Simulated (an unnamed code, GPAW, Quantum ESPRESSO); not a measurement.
# Simulated XPS, UPS and emission spectra of MnS, part 5 of 8

Wanted: projected DOS of MnS, weighted into photoemission and X-ray emission spectra, at several levels of theory.

unnamed code, Quantum ESPRESSO 7.5 and GPAW 26.7.0; DFT, PBE, plane-wave PAW, default files, scalar-relativistic (the session's first sound run).

So far. Step 2 (The base run): At the Fermi level the DOS is 0.94 states/eV a cell, and on the broadened curves Mn 3d holds 60 % of the total there.

## 7. Quantum ESPRESSO: denser mesh

Level of this step: DFT, PBE, plane waves, ultrasoft GBRV pseudopotentials, scalar-relativistic (Quantum ESPRESSO).

The levels for the density of states are solved on the fixed potential, without another SCF cycle.

Input file nscf.in:

```
&control
  calculation = 'nscf'
  prefix = 'pes'
  outdir = './tmp'
  pseudo_dir = './pp'
  verbosity = 'high'
/
&system
  ibrav = 0
  nat = 2
  ntyp = 2
  ecutwfc = 40.0
  ecutrho = 200.0
  occupations = 'smearing'
  nbnd = 20
  smearing = 'fd'
  degauss = 0.00367
  nspin = 2
  starting_magnetization(1) = 0.267
/
&electrons
  conv_thr = 2e-09
  mixing_beta = 0.3
  electron_maxstep = 120
  diago_full_acc = .true.
/
ATOMIC_SPECIES
Mn 54.9380 mn_pbe_v1.5.uspp.F.UPF
S 32.0600 s_pbe_v1.4.uspp.F.UPF
CELL_PARAMETERS angstrom
 1.829996014 1.056548691 2.970920278
 -1.829996014 1.056548691 2.970920278
 0.000000000 -2.113097382 2.970920278
ATOMIC_POSITIONS crystal
Mn 0.000000000 0.000000000 0.000000000
S 0.500000000 0.500000000 0.500000000
K_POINTS automatic
20 20 20 0 0 0
```

The run is started by

```bash
$ OMP_NUM_THREADS=1 mpirun -n 2 pw.x -nk 2 -in nscf.in > nscf.out
```

The program printed:

```text
[banner, memory and clock lines left out]
Program PWSCF v.7.5 starts

          URL

     Atomic positions and unit cell read from directory:
     ./tmp/pes.save/

     Message from routine setup:
     using ibrav=0 with symmetry is DISCOURAGED, use correct ibrav instead

     G-vector sticks info

     bravais-lattice index     =            0
     lattice parameter (alat)  =       6.8895  a.u.
     unit-cell volume          =     232.5833 (a.u.)^3
     number of atoms/cell      =            2
     number of atomic types    =            2
     number of electrons       =        21.00
     number of Kohn-Sham states=           20
     kinetic-energy cutoff     =      40.0000  Ry
     charge density cutoff     =     200.0000  Ry
     Exchange-correlation=  SLA  PW   PBX  PBC
                           (   1   4   3   4   0   0   0)

     celldm(1)=   6.889483  celldm(2)=   0.000000  celldm(3)=   0.000000
     celldm(4)=   0.000000  celldm(5)=   0.000000  celldm(6)=   0.000000

     crystal axes: (cart. coord. in units of alat)
               a(1) = (   0.501952   0.289802   0.814898 )
               a(2) = (  -0.501952   0.289802   0.814898 )
               a(3) = (   0.000000  -0.579604   0.814898 )

     reciprocal axes: (cart. coord. in units 2 pi/alat)
               b(1) = (  0.996111  0.575105  0.409049 )
               b(2) = ( -0.996111  0.575105  0.409049 )
               b(3) = (  0.000000 -1.150210  0.409049 )

     PseudoPot. # 1 for Mn read from file:
     ./pp/mn_pbe_v1.5.uspp.F.UPF
     Pseudo is Ultrasoft + core correction, Zval = 15.0
     Generated by new atomic code, or converted to UPF format
     Using radial grid of  859 points,  6 beta functions with:
                l(1) =   0
                l(2) =   0
                l(3) =   1
                l(4) =   1
                l(5) =   2
                l(6) =   2
     Q(r) pseudized with  8 coefficients,  rinner =    0.950   0.950   0.950
                                                       0.950   0.950

     PseudoPot. # 2 for S  read from file:
     ./pp/s_pbe_v1.4.uspp.F.UPF
     Pseudo is Ultrasoft + core correction, Zval =  6.0
     Generated by new atomic code, or converted to UPF format
     Using radial grid of  907 points,  6 beta functions with:
                l(1) =   0
                l(2) =   0
                l(3) =   1
                l(4) =   1
                l(5) =   2
                l(6) =   2
     Q(r) pseudized with  8 coefficients,  rinner =    1.300   1.300   1.300
                                                       1.300   1.300

     atomic species   valence    mass     pseudopotential
     Mn               15.00    54.93800     Mn( 1.00)
     S                 6.00    32.06000     S ( 1.00)

     Starting magnetic structure
     atomic species   magnetization
     Mn              0.267
     S               0.000

     12 Sym. Ops., with inversion, found

                                    s                        frac. trans.

      isym =  1     identity

 cryst.   s( 1) = (     1          0          0      )
                  (     0          1          0      )
                  (     0          0          1      )

 cart.    s( 1) = (  1.0000000  0.0000000 -0.0000000 )
                  (  0.0000000  1.0000000 -0.0000000 )
                  (  0.0000000 -0.0000000  1.0000000 )

      isym =  2     180 deg rotation - cart. axis [1,0,0]

 cryst.   s( 2) = (     0         -1          0      )
                  (    -1          0          0      )
                  (     0          0         -1      )

 cart.    s( 2) = (  1.0000000 -0.0000000  0.0000000 )
                  (  0.0000000 -1.0000000  0.0000000 )
                  (  0.0000000  0.0000000 -1.0000000 )

      isym =  3     120 deg rotation - cryst. axis [0,0,1]

 cryst.   s( 3) = (     0          1          0      )
                  (     0          0          1      )
                  (     1          0          0      )

 cart.    s( 3) = ( -0.5000000 -0.8660254 -0.0000000 )
                  (  0.8660254 -0.5000000 -0.0000000 )
                  (  0.0000000  0.0000000  1.0000000 )

      isym =  4     120 deg rotation - cryst. axis [0,0,-1]

 cryst.   s( 4) = (     0          0          1      )
                  (     1          0          0      )
                  (     0          1          0      )

 cart.    s( 4) = ( -0.5000000  0.8660254 -0.0000000 )
                  ( -0.8660254 -0.5000000 -0.0000000 )
                  ( -0.0000000  0.0000000  1.0000000 )

      isym =  5     180 deg rotation - cryst. axis [0,1,0]

 cryst.   s( 5) = (    -1          0          0      )
[...]
cart.    s( 5) = ( -0.5000000 -0.8660254  0.0000000 )
[...]
isym =  6     180 deg rotation - cryst. axis [1,1,0]

 cryst.   s( 6) = (     0          0         -1      )
[...]
cart.    s( 6) = ( -0.5000000  0.8660254  0.0000000 )
[...]
isym =  7     inversion

 cryst.   s( 7) = (    -1          0          0      )
[...]
cart.    s( 7) = ( -1.0000000 -0.0000000  0.0000000 )
[...]
isym =  8     inv. 180 deg rotation - cart. axis [1,0,0]

 cryst.   s( 8) = (     0          1          0      )
[...]
cart.    s( 8) = ( -1.0000000  0.0000000 -0.0000000 )
[...]
isym =  9     inv. 120 deg rotation - cryst. axis [0,0,1]

 cryst.   s( 9) = (     0         -1          0      )
[...]
cart.    s( 9) = (  0.5000000  0.8660254  0.0000000 )
[...]
isym = 10     inv. 120 deg rotation - cryst. axis [0,0,-1]

 cryst.   s(10) = (     0          0         -1      )
[...]
cart.    s(10) = (  0.5000000 -0.8660254  0.0000000 )
[...]
isym = 11     inv. 180 deg rotation - cryst. axis [0,1,0]

 cryst.   s(11) = (     1          0          0      )
                  (     0          0          1      )
                  (     0          1          0      )

 cart.    s(11) = (  0.5000000  0.8660254 -0.0000000 )
                  (  0.8660254 -0.5000000 -0.0000000 )
                  (  0.0000000  0.0000000  1.0000000 )

      isym = 12     inv. 180 deg rotation - cryst. axis [1,1,0]

 cryst.   s(12) = (     0          0          1      )
                  (     0          1          0      )
                  (     1          0          0      )

 cart.    s(12) = (  0.5000000 -0.8660254 -0.0000000 )
                  ( -0.8660254 -0.5000000 -0.0000000 )
                  ( -0.0000000  0.0000000  1.0000000 )

   Cartesian axes

     site n.     atom                  positions (alat units)
[...]
k(    7) = (   0.0000000  -0.3450629   0.1227148), wk =   0.0007500
        k(    8) = (   0.0000000  -0.4025734   0.1431672), wk =   0.0007500
        k(    9) = (   0.0000000  -0.4600839   0.1636197), wk =   0.0007500
        k(   10) = (   0.0000000  -0.5175943   0.1840721), wk =   0.0007500
        k(   11) = (   0.0000000   0.5751048  -0.2045246), wk =   0.0003750
        k(   12) = (  -0.0498055  -0.0287552   0.0409049), wk =   0.0007500
        k(   13) = (  -0.0498055  -0.0862657   0.0613574), wk =   0.0015000
        k(   14) = (  -0.0498055  -0.1437762   0.0818098), wk =   0.0015000
        k(   15) = (  -0.0498055  -0.2012867   0.1022623), wk =   0.0015000
        k(   16) = (  -0.0498055  -0.2587972   0.1227148), wk =   0.0015000
[...]
cryst. coord.
[...]
k(  402) = (   0.1000000  -0.5000000  -0.4500000), wk =   0.0015000
        k(  403) = (   0.1000000  -0.5000000  -0.4000000), wk =   0.0015000
        k(  404) = (   0.1000000  -0.5000000  -0.3500000), wk =   0.0015000
        k(  405) = (   0.1000000  -0.5000000  -0.3000000), wk =   0.0015000
        k(  406) = (   0.1000000  -0.5000000  -0.2500000), wk =   0.0015000
        k(  407) = (   0.1000000  -0.5000000  -0.2000000), wk =   0.0015000
        k(  408) = (   0.1000000  -0.5000000  -0.1500000), wk =   0.0015000
        k(  409) = (   0.1000000  -0.5000000  -0.1000000), wk =   0.0007500
        
[... cut ...]
6.5604 -35.4107 -35.4064 -35.4029  -2.5905   5.0869   6.5594   7.2251
    11.5817  11.7865  12.0648  12.1491  13.7054  15.8493  17.4080  18.0456
    19.0099  21.3777  24.7605  26.9201

     occupation numbers
     1.0000   1.0000   1.0000   1.0000   1.0000   1.0000   1.0000   1.0000
     0.0000   0.0000   0.0000   0.0000   0.0000   0.0000   0.0000   0.0000
     0.0000   0.0000   0.0000   0.0000

          k =-0.0498 0.7764 0.0000 (   992 PWs)   bands (ev):

   -66.5603 -35.4112 -35.4070 -35.4033  -2.4632   4.8998   6.3852   7.1580
    11.6904  11.8647  11.9849  12.2998  13.5486  15.6666  17.3797  18.3198
    19.1025  21.8225  24.4313  26.8201

     occupation numbers
     1.0000   1.0000   1.0000   1.0000   1.0000   1.0000   1.0000   1.0000
     0.0000   0.0000   0.0000   0.0000   0.0000   0.0000   0.0000   0.0000
     0.0000   0.0000   0.0000   0.0000

          k =-0.0498 0.7189 0.0205 (   991 PWs)   bands (ev):

   -66.5603 -35.4116 -35.4071 -35.4036  -2.3794   4.7732   6.3046   7.1253
    11.7446  11.8179  11.9995  12.4771  13.2963  15.5378  17.2962  18.6040
    19.2585  22.3385  24.0888  26.6810

     occupation numbers
     1.0000   1.0000   1.0000   1.0000   1.0000   1.0000   1.0000   1.0000
     0.0000   0.0000   0.0000   0.0000   0.0000   0.0000   0.0000   0.0000
     0.0000   0.0000   0.0000   0.0000

          k =-0.0498 0.6614 0.0409 (   995 PWs)   bands (ev):

   -66.5603 -35.4118 -35.4070 -35.4039  -2.3526   4.7301   6.3153   7.1292
    11.5396  11.9156  12.0642  12.6524  13.0010  15.4616  17.1722  18.8518
    19.3788  22.8154  24.0417  26.4242

     occupation numbers
     1.0000   1.0000   1.0000   1.0000   1.0000   1.0000   1.0000   1.0000
     0.0000   0.0000   0.0000   0.0000   0.0000   0.0000   0.0000   0.0000
     0.0000   0.0000   0.0000   0.0000

          k =-0.0498 0.6039 0.0614 (   994 PWs)   bands (ev):

[...]
19.4728  23.1189  24.2200  26.0884

     occupation numbers
[...]
0.0000   0.0000   0.0000   0.0000

          k =-0.0498 0.5463 0.0818 (   997 PWs)   bands (ev):

[...]
19.6758  23.0188  24.3524  26.0987

     occupation numbers
[...]
0.0000   0.0000   0.0000   0.0000

          k =-0.0498 0.4888 0.1023 (   999 PWs)   bands (ev):

[...]
19.9333  22.4543  24.3622  26.3510

     occupation numbers
[...]
0.0000   0.0000   0.0000   0.0000

          k =-0.0996-0.0575 0.3272 (   982 PWs)   bands (ev):

[...]
19.1023  21.3073  22.9311  24.1148

     occupation numbers
[...]
0.0000   0.0000   0.0000   0.0000

          k =-0.0996-0.1150 0.3477 (   986 PWs)   bands (ev):

[...]
occupation numbers
[...]
k =-0.0996-0.1725 0.3681 (   996 PWs)   bands (ev):

[...]
occupation numbers
[...]
k =-0.0996-0.2300 0.3886 (   998 PWs)   bands (ev):

[...]
occupation numbers
[...]
k =-0.0996 0.8627 0.0000 (  1003 PWs)   bands (ev):

[...]
occupation numbers
[...]
k =-0.0996 0.8051 0.0205 (   998 PWs)   bands (ev):

[...]
occupation numbers
[...]
k =-0.0996 0.7476 0.0409 (   997 PWs)   bands (ev):

[...]
occupation numbers
[...]
k =-0.0996 0.6901 0.0614 (   994 PWs)   bands (ev):

[...]
occupation numbers
[...]
k =-0.0996 0.6326 0.0818 (   993 PWs)   bands (ev):

[...]
occupation numbers
[...]
k =-0.0996 0.5751 0.1023 (   996 PWs)   bands (ev):

[...]
k =-0.0996 0.5176 0.1227 (   999 PWs)   bands (ev):

[...]
k =-0.1494-0.0863 0.3681 (   989 PWs)   bands (ev):

[...]
k =-0.1494-0.1438 0.3886 (   994 PWs)   bands (ev):

[...]
k =-0.1494-0.2013 0.4090 (   998 PWs)   bands (ev):

[...]
k =-0.1494 0.8914 0.0205 (   999 PWs)   bands (ev):

[...]
k =-0.1494 0.8339 0.0409 (  1002 PWs)   bands (ev):

[...]
k =-0.1494 0.7764 0.0614 (  1001 PWs)   bands (ev):

[...]
k =-0.1992-0.1150 0.4090 (  1000 PWs)   bands (ev):

[...]
k =-0.1992-0.1725 0.4295 (  1001 PWs)   bands (ev):

[...]
k =-0.1992 0.6901 0.1227 (   998 PWs)   bands (ev):

[...]
k =-0.1992 0.6326 0.1432 (   996 PWs)   bands (ev):

[...]
occupation numbers
[...]
k =-0.1992 0.5751 0.1636 (   993 PWs)   bands (ev):

[...]
occupation numbers
[...]
k =-0.2490-0.1438 0.4500 (   999 PWs)   bands (ev):

[...]
occupation numbers
[...]
k =-0.2490 0.9489 0.0614 (  1000 PWs)   bands (ev):

[...]
occupation numbers
[...]
0.0000   0.0000   0.0000   0.0000

          k =-0.2490 0.8914 0.0818 (   999 PWs)   bands (ev):

[...]
20.7898  22.8303  24.9959  26.1676

     occupation numbers
[...]
0.0000   0.0000   0.0000   0.0000

          k =-0.2490 0.8339 0.1023 (   996 PWs)   bands (ev):

[...]
20.5426  23.0879  25.0570  26.1923

     occupation numbers
[...]
0.0000   0.0000   0.0000   0.0000

          k =-0.2490 0.7764 0.1227 (  1001 PWs)   bands (ev):

   -66.5602 -35.4107 -35.4082 -35.4058  -2.2576   5.3747   6.1412   6.5735
    11.2949  11.8488  11.9337  12.2168  12.3337  15.8348  18.1005  18.3527
    19.8521  23.6873  25.0468  25.9027

     occupation numbers
     1.0000   1.0000   1.0000   1.0000   1.0000   1.0000   1.0000   1.0000
     0.0000   0.0000   0.0000   0.0000   0.0000   0.0000   0.0000   0.0000
     0.0000   0.0000   0.0000   0.0000

          k =-0.2490 0.7189 0.1432 (  1002 PWs)   bands (ev):

   -66.5602 -35.4101 -35.4089 -35.4060  -2.2377   5.5649   5.8806   6.5132
    11.4753  11.7877  11.9459  12.2160  12.2323  16.2592  18.0801  18.4976
    19.1303  24.0676  25.0482  25.5820

     occupation numbers
     1.0000   1.0000   1.0000   1.0000   1.0000   1.0000   1.0000   1.0000
     0.0000   0.0000   0.0000   0.0000   0.0000   0.0000   0.0000   0.0000
     0.0000
```

This step gave:

```yaml
fermi_energy: 10.70 eV
```

[end of part 5 of 8]

[Logs are printed without paths, hosts, clocks, repeated set-up lines and the standing remarks that a program may print on its own settings, such as how far it seeks lower states.]

[Hosts, paths, dates, database ids (printed as entryN), source tags and the programs' standing remarks are cut or masked in the printed files.]

[Maps of the electrostatic potential energy from the unnamed code leave out the sawtooth potential of an applied field or a dipole correction, so their vacuum need not be flat; work functions include it.]

[Peak lists hold at most the 14 tallest peaks of each spectrum; further lines can be left out.]
